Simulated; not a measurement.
**AlN (P6_3mc): Al_i (6-fold void), q = +1**

One charge state (+1) of a self-interstitial in AlN (P6_3mc), run in a cell of 72 host atoms with 1 Al put in.

Calculated with an electronic-structure code; plane-wave PAW DFT, r2SCAN; relaxation and single points of a defect supercell at fixed charge in a uniform background.

## Step 1: Set-up

The cell holds 73 atoms: 37 Al and 36 N. Cell: a = 9.320 Å, b = 9.320 Å, c = 9.957 Å, α = 90.0°, β = 90.0°, γ = 120.0°. It derives from AlN (space group P6_3mc). Nearest the centre at fractional (0.768, 0.717, 0.095): Al73 at 0.00 Å, N71 at 1.82 Å, Al65 at 1.82 Å, N60 at 1.82 Å, Al62 at 1.82 Å, N68 at 1.82 Å, Al70 at 1.82 Å, Al33 at 2.78 Å. The cell carries charge +1.

Coordinates:

```xyz
73
Lattice="9.3201 0.0000 0.0000 -4.6600 8.0714 0.0000 0.0000 0.0000 9.9571" Properties=species:S:1:pos:R:3 pbc="T T T"
Al    1.5533    0.8968    2.4853
Al    0.0000    1.7937    4.9746
N     1.5533    0.8968    4.3851
N     0.0000    1.7937    1.8958
Al    1.5533    0.8968    7.4639
Al    0.0000    1.7937    9.9532
N     1.5533    0.8968    9.3637
N     0.0000    1.7937    6.8744
Al    0.0000    3.5873    2.4853
Al   -1.5533    4.4841    4.9746
N     0.0000    3.5873    4.3851
N    -1.5533    4.4841    1.8958
Al    0.0000    3.5873    7.4639
Al   -1.5533    4.4841    9.9532
N     0.0000    3.5873    9.3637
N    -1.5533    4.4841    6.8744
Al   -1.5533    6.2778    2.4853
Al   -3.1067    7.1746    4.9746
N    -1.5533    6.2778    4.3851
N    -3.1067    7.1746    1.8958
Al   -1.5533    6.2778    7.4639
Al   -3.1067    7.1746    9.9532
N    -1.5533    6.2778    9.3637
N    -3.1067    7.1746    6.8744
Al    4.6600    0.8968    2.4853
Al    3.1067    1.7937    4.9746
N     4.6600    0.8968    4.3851
N     3.1067    1.7937    1.8958
Al    4.6600    0.8968    7.4639
Al    3.1067    1.7937    9.9532
N     4.6600    0.8968    9.3637
N     3.1067    1.7937    6.8744
Al    3.1067    3.5873    2.4853
Al    1.5533    4.4841    4.9746
N     3.1067    3.5873    4.3851
N     1.5533    4.4841    1.8958
Al    3.1067    3.5873    7.4639
Al    1.5533    4.4841    9.9532
N     3.1067    3.5873    9.3637
N     1.5533    4.4841    6.8744
Al    1.5533    6.2778    2.4853
Al    0.0000    7.1746    4.9746
N     1.5533    6.2778    4.3851
N     0.0000    7.1746    1.8958
Al    1.5533    6.2778    7.4639
Al    0.0000    7.1746    9.9532
N     1.5533    6.2778    9.3637
N     0.0000    7.1746    6.8744
Al    7.7667    0.8968    2.4853
Al    6.2134    1.7937    4.9746
N     7.7667    0.8968    4.3851
N     6.2134    1.7937    1.8958
Al    7.7667    0.8968    7.4639
Al    6.2134    1.7937    9.9532
N     7.7667    0.8968    9.3637
N     6.2134    1.7937    6.8744
Al    6.2134    3.5873    2.4853
Al    4.6600    4.4841    4.9746
N     6.2134    3.5873    4.3851
N     4.6600    4.4841    1.8958
Al    6.2134    3.5873    7.4639
Al    4.6600    4.4841    9.9532
N     6.2134    3.5873    9.3637
N     4.6600    4.4841    6.8744
Al    4.6600    6.2778    2.4853
Al    3.1067    7.1746    4.9746
N     4.6600    6.2778    4.3851
N     3.1067    7.1746    1.8958
Al    4.6600    6.2778    7.4639
Al    3.1067    7.1746    9.9532
N     4.6600    6.2778    9.3637
N     3.1067    7.1746    6.8744
Al    3.8171    5.7911    0.9459
```

The host's dielectric constants go in as inputs: (4.48, 4.48, 4.71) for the electrons alone, (8.13, 8.13, 9.66) with the ions, from a response run on this crystal (DFPT, PBEsol) at that run's own cell.

The cell's shortest repeat is 9.3 Å.

## Step 2: Relaxation, r2SCAN

Each atom starts 0.05 Å or so off its site in a random direction: a symmetric start keeps its symmetry, and would miss off-centre moves and Jahn–Teller distortions. Forces are taken at one point at (¼, ¼, ¼). The cell holds 1 electron fewer than the neutral one, with a uniform background that keeps it neutral on the whole.

Input file qp1.relax/input.yaml:

```yaml
crystal:
  lattice:
    - [3.10669606, 3.0e-08, 0.0]
    - [-1.55334806, 2.6904777, 0.0]
    - [0.0, 0.0, 4.97856035]
  atoms:
    - { symbol: Al, position: [0.66666667, 0.33333333, 0.49920451] }
    - { symbol: Al, position: [0.33333333, 0.66666667, 0.99920451] }
    - { symbol: "N", position: [0.66666667, 0.33333333, 0.88079549] }
    - { symbol: "N", position: [0.33333333, 0.66666667, 0.38079549] }
  supercell: [3, 3, 2]
  defects:
    - { interstitial: { symbol: Al, position: [0.768304, 0.717485, 0.095] } }
total_charge: 1
basis:
  ecutwfc: 500
  xc_grid: 2
hamiltonian:
  xc: r2scan
kpoints:
  mp_grid: { grid: [1, 1, 1], shift: [0.25, 0.25, 0.25] }
scf:
  occupations: { method: fixed }
  max_iter: 60
output:
  forces: true
  charged_corrections: { epsilon: [4.48, 4.48, 4.71], static_epsilon: [8.13, 8.13, 9.66] }
relax:
  f_tol: 0.02
  max_steps: 80
  random_displacement: { amplitude: 0.05, seed: 9109 }
checkpoint:
  write: "../qp1.relax.run"
  compress: false
  write_wavefunctions: true
  write_every: 100000
```

Launch:

```sh
$ dft run input.yaml --threads 4 --pin off --max-ram 7536MiB --backend cpu --events-out ev --progress --plain --runs-dir out
```

Numbers of over 12 decimals in the logs are rounded to 6 here.

What it wrote:

```text
[... repeated set-up lines and file paths are left out, and long positions are rounded to six places ...]
Engine: dft, aarch64-unknown-linux-gnu
Pseudopotentials: kind: paw
Pseudopotential: Al, paw, valence charge 3, recommended cutoff 500 eV (meta_gga), Al.paw
Pseudopotential: N, paw, valence charge 5, recommended cutoff 500 eV (meta_gga), N.paw
Functional definition: r2SCAN
  parameter k0 = 0.174
  parameter k1 = 0.065
  parameter a1 = 4.9479
  exchange = r2scan_x(k0 = k0, k1 = k1, a1 = a1)
  correlation = r2scan_c
Crystal: 73 atoms, lattice volume = 749.039 Å³
Basis set: ecut = 500 eV, 18913 PW (Γ), exchange–correlation on 144×144×150 points (8 copies of the dense FFT grid, shifted against one another)
Bands: 218, of which v1, the nominal top of the filled ones, is band 145 counted from 1 (144 counted from 0)
Symmetry: 1 space group operations
k-points: 1
Non-local potential: Al, projectors of the file, l = 0: 2, l = 1: 2, l = 2: 1
Non-local potential: N, projectors of the file, l = 0: 2, l = 1: 2, l = 2: 1
PAW form: soft (Blöchl's): semilocal exchange-correlation on the pseudo side does not see the compensation charge
PAW frozen core: Al, regenerated for the run's functional (the file was generated under x = pbe(κ = 0.804, μ = 0.219515), c = pbe(β = 0.066725))
PAW frozen core: N, regenerated for the run's functional (the file was generated under x = pbe(κ = 0.804, μ = 0.219515), c = pbe(β = 0.066725))
PAW one-centre angular grid: Al, 302 points (default); XC on 160 Gauss nodes
PAW one-centre angular grid: N, 302 points (default); XC on 160 Gauss nodes
Initial density: superposition of atomic densities (neutral atoms scaled as one to the charged cell's electrons: chi_scale 0, normalization atom), corrected by the library's trained network
Initial wavefunctions: pseudopotential atomic-orbital guess
Functional: x = r2scan, c = r2scan; τ floored in thin density (d = 2e-4 eV/Å³)
SCF iter   1: F=—  HF=-33953.086969 eV  |F-HF|=—  |Δ(HF+E_count)|=         —  Δρ=1.33e-2  dr2=2.44e0  dr2_τ=5.98e0  ethr=1.77e-3  ⟨swp⟩=5.0  Hψ=753  notcnv=0  defer=71
preconditioner: auto → Resta (q_TF=auto, 2.329 Å⁻¹)  ε∞=3.6  [insulator: Δε(μ)=1.147 eV  Ē_g=14.310 eV  n_scr=156 (ndim 8)  ℏωp=23.1 eV  f_vac=0.000  ε∞_Penn≈3.6]
SCF iter   2: F=—  HF=-33955.224234 eV  |F-HF|=—  |Δ(HF+E_count)|=    2.14e0  Δρ=7.22e-3  dr2=4.51e-1  dr2_τ=1.58e-2  ethr=8.42e-4  ⟨swp⟩=3.0  Hψ=373  notcnv=0  defer=71
SCF iter   3: F=—  HF=-33955.160767 eV  |F-HF|=—  |Δ(HF+E_count)|=   6.35e-2  Δρ=2.79e-3  dr2=8.77e-2  dr2_τ=4.27e-3  ethr=1.56e-4  ⟨swp⟩=3.0  Hψ=298  notcnv=0  defer=71
SCF iter   4: F=—  HF=-33955.160708 eV  |F-HF|=—  |Δ(HF+E_count)|=   5.84e-5  Δρ=1.89e-3  dr2=4.96e-2  dr2_τ=1.38e-3  ethr=3.02e-5  ⟨swp⟩=3.0  Hψ=374  notcnv=0  defer=71
SCF iter   5: F=—  HF=-33955.156010 eV  |F-HF|=—  |Δ(HF+E_count)|=   4.70e-3  Δρ=1.00e-3  dr2=1.26e-2  dr2_τ=1.53e-4  ethr=1.71e-5  ⟨swp⟩=2.0  Hψ=153  notcnv=0  defer=71
SCF iter   6: F=—  HF=-33955.154426 eV  |F-HF|=—  |Δ(HF+E_count)|=   1.58e-3  Δρ=3.44e-4  dr2=1.71e-3  dr2_τ=2.09e-5  ethr=4.36e-6  ⟨swp⟩=2.0  Hψ=259  notcnv=0  defer=71
SCF iter   7: F=—  HF=-33955.153675 eV  |F-HF|=—  |Δ(HF+E_count)|=   7.51e-4  Δρ=3.78e-5  dr2=9.28e-6  dr2_τ=8.38e-7  ethr=5.88e-7  ⟨swp⟩=2.0  Hψ=258  notcnv=0  defer=70
SCF iter   8: F=-33955.153676 eV  HF=-33955.153679 eV  |F-HF|=3.45e-6  |Δ(HF+E_count)|=   4.36e-6  Δρ=1.83e-5  dr2=5.18e-6  dr2_τ=1.23e-7  ethr=3.20e-9  ⟨swp⟩=5.0  Hψ=622  notcnv=0
SCF 1 converged in 8 iterations: F = -33955.153676 eV  dr2 = 5.18e-6
  greatest PAW one-centre occupation: 0.806 electrons in one spin orbital (limit 2), on the N atom at site 59 (counted from 0), in its partial waves of l = 0
relax step   1: F+E_penalty+E_count = -33955.15367557 eV  Δ(F+E_penalty+E_count) = +0.000e0 eV  max|allowed force component| = 1.413e1 eV/Å  Δτ_max = 0.0000 Å  (8 SCF iters, dr2 threshold 1.00e-5 eV, accepted)
[... the SCF cycles and remarks between the steps are left out from here to the last step ...]
relax step   2: F+E_penalty+E_count = -33963.28760343 eV  Δ(F+E_penalty+E_count) = -8.134e0 eV  max|allowed force component| = 5.313e0 eV/Å  Δτ_max = 0.1978 Å  (6 SCF iters, dr2 threshold 1.00e-4 eV, accepted)
relax step   3: F+E_penalty+E_count = -33966.70979216 eV  Δ(F+E_penalty+E_count) = -3.422e0 eV  max|allowed force component| = 1.306e0 eV/Å  Δτ_max = 0.1956 Å  (6 SCF iters, dr2 threshold 1.00e-4 eV, accepted)
relax step   4: F+E_penalty+E_count = -33967.04754177 eV  Δ(F+E_penalty+E_count) = -3.377e-1 eV  max|allowed force component| = 8.826e-1 eV/Å  Δτ_max = 0.0733 Å  (5 SCF iters, dr2 threshold 1.00e-4 eV, accepted)
relax step   5: F+E_penalty+E_count = -33967.46633327 eV  Δ(F+E_penalty+E_count) = -4.188e-1 eV  max|allowed force component| = 9.532e-1 eV/Å  Δτ_max = 0.2000 Å  (6 SCF iters, dr2 threshold 4.87e-5 eV, accepted)
relax step   6: F+E_penalty+E_count = -33967.75741187 eV  Δ(F+E_penalty+E_count) = -2.911e-1 eV  max|allowed force component| = 7.102e-1 eV/Å  Δτ_max = 0.1946 Å  (6 SCF iters, dr2 threshold 1.00e-4 eV, accepted)
relax step   7: F+E_penalty+E_count = -33968.02526124 eV  Δ(F+E_penalty+E_count) = -2.678e-1 eV  max|allowed force component| = 4.271e-1 eV/Å  Δτ_max = 0.2000 Å  (6 SCF iters, dr2 threshold 1.00e-4 eV, accepted)
relax step   8: F+E_penalty+E_count = -33968.09646781 eV  Δ(F+E_penalty+E_count) = -7.121e-2 eV  max|allowed force component| = 5.957e-1 eV/Å  Δτ_max = 0.0792 Å  (6 SCF iters, dr2 threshold 6.60e-5 eV, accepted)
relax step   9: F+E_penalty+E_count = -33968.25500701 eV  Δ(F+E_penalty+E_count) = -1.585e-1 eV  max|allowed force component| = 3.075e-1 eV/Å  Δτ_max = 0.2000 Å  (6 SCF iters, dr2 threshold 1.00e-4 eV, accepted)
relax step  10: F+E_penalty+E_count = -33968.27017266 eV  Δ(F+E_penalty+E_count) = -1.517e-2 eV  max|allowed force component| = 3.877e-1 eV/Å  Δτ_max = 0.1409 Å  (6 SCF iters, dr2 threshold 2.52e-5 eV, accepted)
relax step  11: F+E_penalty+E_count = -33968.30445112 eV  Δ(F+E_penalty+E_count) = -3.428e-2 eV  max|allowed force component| = 1.635e-1 eV/Å  Δτ_max = 0.0667 Å  (5 SCF iters, dr2 threshold 4.01e-5 eV, accepted)
relax step  12: F+E_penalty+E_count = -33968.21356453 eV  Δ(F+E_penalty+E_count) = +9.089e-2 eV  max|allowed force component| = 1.769e0 eV/Å  Δτ_max = 0.1118 Å  (6 SCF iters, dr2 threshold 4.76e-6 eV, rejected (line search))
relax step  13: F+E_penalty+E_count = -33968.31367241 eV  Δ(F+E_penalty+E_count) = -9.221e-3 eV  max|allowed force component| = 1.422e-1 eV/Å  Δτ_max = 0.0227 Å  (7 SCF iters, accepted)
relax step  14: F+E_penalty+E_count = -33968.31772152 eV  Δ(F+E_penalty+E_count) = -4.049e-3 eV  max|allowed force component| = 8.878e-2 eV/Å  Δτ_max = 0.0507 Å  (6 SCF iters, dr2 threshold 3.60e-6 eV, accepted)
relax step  15: F+E_penalty+E_count = -33968.31966062 eV  Δ(F+E_penalty+E_count) = -1.939e-3 eV  max|allowed force component| = 3.498e-2 eV/Å  Δτ_max = 0.0063 Å  (4 SCF iters, dr2 threshold 3.07e-6 eV, accepted)
SCF iter   1: F=—  HF=-33968.320540 eV  |F-HF|=—  |Δ(HF+E_count)|=         —  Δρ=1.27e-4  dr2=1.72e-4  dr2_τ=2.52e-4  ethr=6.71e-7  ⟨swp⟩=4.0  Hψ=423  notcnv=0  defer=71
SCF iter   2: F=—  HF=-33968.320502 eV  |F-HF|=—  |Δ(HF+E_count)|=   3.77e-5  Δρ=6.05e-5  dr2=3.05e-5  dr2_τ=9.20e-7  ethr=5.94e-8  ⟨swp⟩=2.0  Hψ=227  notcnv=0  defer=69
SCF iter   3: F=—  HF=-33968.319933 eV  |F-HF|=—  |Δ(HF+E_count)|=   5.69e-4  Δρ=1.77e-5  dr2=2.07e-6  dr2_τ=3.74e-7  ethr=1.05e-8  ⟨swp⟩=2.0  Hψ=258  notcnv=0  defer=69
SCF iter   4: F=—  HF=-33968.319933 eV  |F-HF|=—  |Δ(HF+E_count)|=   6.11e-8  Δρ=5.39e-6  dr2=2.09e-7  dr2_τ=2.29e-8  ethr=7.14e-10  ⟨swp⟩=2.0  Hψ=294  notcnv=0  defer=69
SCF iter   5: F=-33968.319933 eV  HF=-33968.319933 eV  |F-HF|=6.28e-9  |Δ(HF+E_count)|=   5.35e-8  Δρ=1.64e-6  dr2=1.86e-8  dr2_τ=3.27e-9  ethr=3.45e-11  ⟨swp⟩=4.0  Hψ=513  notcnv=0
SCF 16 converged in 5 iterations: F = -33968.319933 eV  dr2 = 1.86e-8
relax step  16: F+E_penalty+E_count = -33968.31993336 eV  Δ(F+E_penalty+E_count) = -2.727e-4 eV  max|allowed force component| = 1.001e-2 eV/Å  Δτ_max = 0.0020 Å  (5 SCF iters, accepted)
NSCF: frozen V_eff on 1 k-points
the band table was solved once a step of the walk had ended and its energy, with any forces and stress, was formed, with the checks that follow a solve (1182 applications of the Hamiltonian). They found nothing against the state; [...]
iter 1 solved again at ethr=6.40e-12 eV; its pass at ethr=3.10e-3 eV (dr2=1.86e-8 eV) is discarded
SCF iter   1: F=—  HF=-33968.319933 eV  |F-HF|=—  |Δ(HF+E_count)|=         —  Δρ=1.63e-6  dr2=1.86e-8  dr2_τ=3.26e-9  ethr=6.40e-12  ⟨swp⟩=1.0  Hψ=606  notcnv=0
SCF iter   2: F=-33968.319933 eV  HF=-33968.319933 eV  |F-HF|=1.45e-9  |Δ(HF+E_count)|=  4.80e-10  Δρ=6.46e-7  dr2=2.95e-9  dr2_τ=5.10e-10  ethr=6.40e-12  ⟨swp⟩=3.0  Hψ=512  notcnv=0
SCF 17 converged in 2 iterations: F = -33968.319933 eV  dr2 = 2.95e-9
NSCF: frozen V_eff on 1 k-points
the band table was solved once a step of the walk had ended and its energy, with any forces and stress, was formed, with the checks that follow a solve (785 applications of the Hamiltonian). They found nothing against the state; [...]
SCF converged after 2 iterations
Free energy (F): -33968.319933 eV
Harris-Foulkes:  -33968.319933 eV  (|F-HF|=1.45e-9)
Internal energy: -33968.319933 eV  (E = F + TS)
E sigma→0 (E₀):  -33968.319933 eV
Fermi energy:    10.169542 eV
--- Per-component energies (eV) ---
  E_band       = 466.314262
  E_kinetic    = 5819.650491
  E_local      = -8090.200708  (includes V_loc(G=0)·N_el)
  E_nonlocal   = 1969.326393
  E_hartree    = 2855.581237
  E_xc         = -3596.625869
  E_vxc        = -4322.737832  (∫ρ·V_xc dr)
  E_paw        = -22164.250256  (= ΣΔE_a)
  E_vpaw       = -852.680060  (= ΣTr[D̂ρ^β])
  E_aug_tail   = 0.000666  (compensation charges beyond the density's cutoff)
  E_vtau       = 231.792865  (kinetic-family band-sum trace: ∫τ·v_τ [+ j·A + Jᵃ·Aᵃ] dr)
  E_ewald      = -10758.513565
  E_core_change = -3.288323  (= ΣΔE_core)
  E_smearing   = -0.000000  (= −TS)
  E_closure    = 0.000000  (closes the sum)
  E_deformation_potential = 17.574817  (in the stress; not in F)
  Σ components = -33968.319933   (vs F -33968.319933, Δ=0.00e0)
--- Forces (eV/Å), atoms counted from 1 ---
  atom   1  Al    -0.00070807    -0.00170644    -0.00018821
  atom   2  Al    -0.00114652    -0.00220244     0.00045817
  [... 30 atoms left out ...]
  atom  33  Al    -0.00074457     0.00191024    -0.00236365
  [... 5 atoms left out ...]
  atom  39  N      0.00036804     0.00716955     0.00303411
  [... 1 atom left out ...]
  atom  41  Al    -0.00033409    -0.00537565    -0.00157944
  [... 18 atoms left out ...]
  atom  60  N     -0.00001034    -0.00088096     0.00708080
  [... 1 atom left out ...]
  atom  62  Al     0.00502678    -0.00514617    -0.00729571
  [... 2 atoms left out ...]
  atom  65  Al     0.00111803    -0.00578520    -0.00174278
  [... 2 atoms left out ...]
  atom  68  N     -0.00011920     0.00094566     0.01016032
  [... 1 atom left out ...]
  atom  70  Al    -0.00088823     0.00193267     0.00763910
  atom  71  N      0.00103834    -0.00100006    -0.00555028
  [... 1 atom left out ...]
  atom  73  Al     0.00407556     0.00581248    -0.00861977
  max |Σ_I F_I| component: 1.18e-2 eV/Å
--- Charged-cell corrections in eV (Makov–Payne, q = +1.000 e, ε = [8.130, 8.130, 9.660]) ---
  F (periodic)     = -33968.319933  (uncorrected; the corrections below are reported, never added to it)
  E_corr1          = +0.263119  (monopole, q²α_M/2ε̄L, of the cell on which ε is isotropic)
  F Makov-Payne    = -33968.056815  (F + E_corr1; no measured alignment; for a localised charge, not one spread in a band: unchecked)
  no potential alignment in this run, which stands beside a crystal: run the host's input off dft write-host-input, and read the two finished runs by dft place-levels (neither reads a slab, a wire or a sheet, whose cell leaves a vacuum)
--- Band table (eV) ---
  k-point 0: bands = ["-8.8626", "-8.4875", "-8.3176", "-8.1954", [... 210 left out ...] "18.0724", "18.1448", "18.3042", "18.3892"]
--- Relaxed structure (16 steps of the walk, 15 accepted, 0 SCFs on fresh bases) ---
  F+E_penalty+E_count = -33968.31993336 eV   max|allowed force component| = 1.001e-2 eV/Å
  atoms:
    - { symbol: Al, position: [0.224513, 0.113821, 0.247912] }
    - { symbol: Al, position: [0.114108, 0.224717, 0.500226] }
    [... 30 atoms left out ...]
    - { symbol: Al, position: [0.550334, 0.432256, 0.259293] }
    [... 5 atoms left out ...]
    - { symbol: N, position: [0.554234, 0.440394, 0.933877] }
    [... 1 atom left out ...]
    - { symbol: Al, position: [0.542705, 0.789198, 0.277761] }
    [... 18 atoms left out ...]
    - { symbol: N, position: [0.778312, 0.567483, 0.193214] }
    [... 1 atom left out ...]
    - { symbol: Al, position: [0.782327, 0.560568, 0.980504] }
    [... 2 atoms left out ...]
    - { symbol: Al, position: [0.915656, 0.789679, 0.277851] }
    [... 2 atoms left out ...]
    - { symbol: N, position: [0.774503, 0.879591, 0.247050] }
    [... 1 atom left out ...]
    - { symbol: Al, position: [0.768188, 0.868693, 0.940789] }
    - { symbol: N, position: [0.908570, 0.777763, 0.914335] }
    [... 1 atom left out ...]
    - { symbol: Al, position: [0.684810, 0.700604, 0.133792] }
```

The job ended after 3.1 min (4 threads of Arm Neoverse V1, shared host; peak memory 1.6 GiB).

The steps of the relaxation:

| step | energy less that of the first step (eV) | largest force component (eV/Å) |
| --- | --- | --- |
| 1 | 0.0000 | 14.1259 |
| 2 | -8.1339 | 5.3129 |
| 3 | -11.5561 | 1.3055 |
| 4 | -11.8939 | 0.8826 |
| 5 | -12.3127 | 0.9532 |
| 6 | -12.6037 | 0.7102 |
| 7 | -12.8716 | 0.4271 |
| 8 | -12.9428 | 0.5957 |
| 9 | -13.1013 | 0.3075 |
| 10 | -13.1165 | 0.3877 |
| 11 | -13.1508 | 0.1635 |
| 12 | -13.0599 | 1.7690 |
| 13 | -13.1600 | 0.1422 |
| 14 | -13.1640 | 0.0888 |
| 15 | -13.1660 | 0.0350 |
| 16 | -13.1663 | 0.0100 |

Relaxation step 12 was tried and not accepted.

The atoms that moved most (Å, from the sites as typed, ahead of the random displacement, the mean shift of all atoms taken out):

| atom | dx | dy | dz | length |
| --- | --- | --- | --- | --- |
| Al73 | -0.699 | -0.140 | 0.391 | 0.813 |
| Al70 | 0.005 | -0.166 | -0.581 | 0.604 |
| N68 | 0.013 | -0.078 | 0.569 | 0.574 |
| Al65 | 0.195 | 0.093 | 0.286 | 0.358 |
| Al41 | -0.172 | 0.089 | 0.285 | 0.345 |
| N71 | 0.184 | -0.003 | -0.255 | 0.314 |
| N47 | -0.172 | -0.005 | -0.259 | 0.312 |
| N67 | 0.086 | -0.006 | 0.200 | 0.218 |

The largest force component ends at 0.0100 eV/Å, within the tolerance of 0.02 eV/Å. The energy fell by 13.17 eV, counted from the randomly displaced start.

Neighbours of Al73 at the end:

| atom | distance (Å) |
| --- | --- |
| N68 | 1.833 |
| N60 | 1.931 |
| N36 | 1.934 |
| Al70 | 2.352 |
| Al41 | 2.363 |
| Al65 | 2.364 |
| Al62 | 2.459 |
| Al38 | 2.459 |
| Al33 | 2.501 |

(Part 1 of 2 ends here.)

[Logs are printed without paths, hosts, clocks, repeated set-up lines and the standing remarks that a program may print on its own settings, such as how far it seeks lower states.]

[Hosts, paths, dates, database ids (printed as entryN), source tags and the programs' standing remarks are cut or masked in the printed files.]

[A defect's name tells the site on which it was built; relaxed atoms can leave that site.]

[For some hosts the program warned that the k-mesh of the response run may be too coarse for force constants and the static dielectric constant; such warnings are not shown here.]
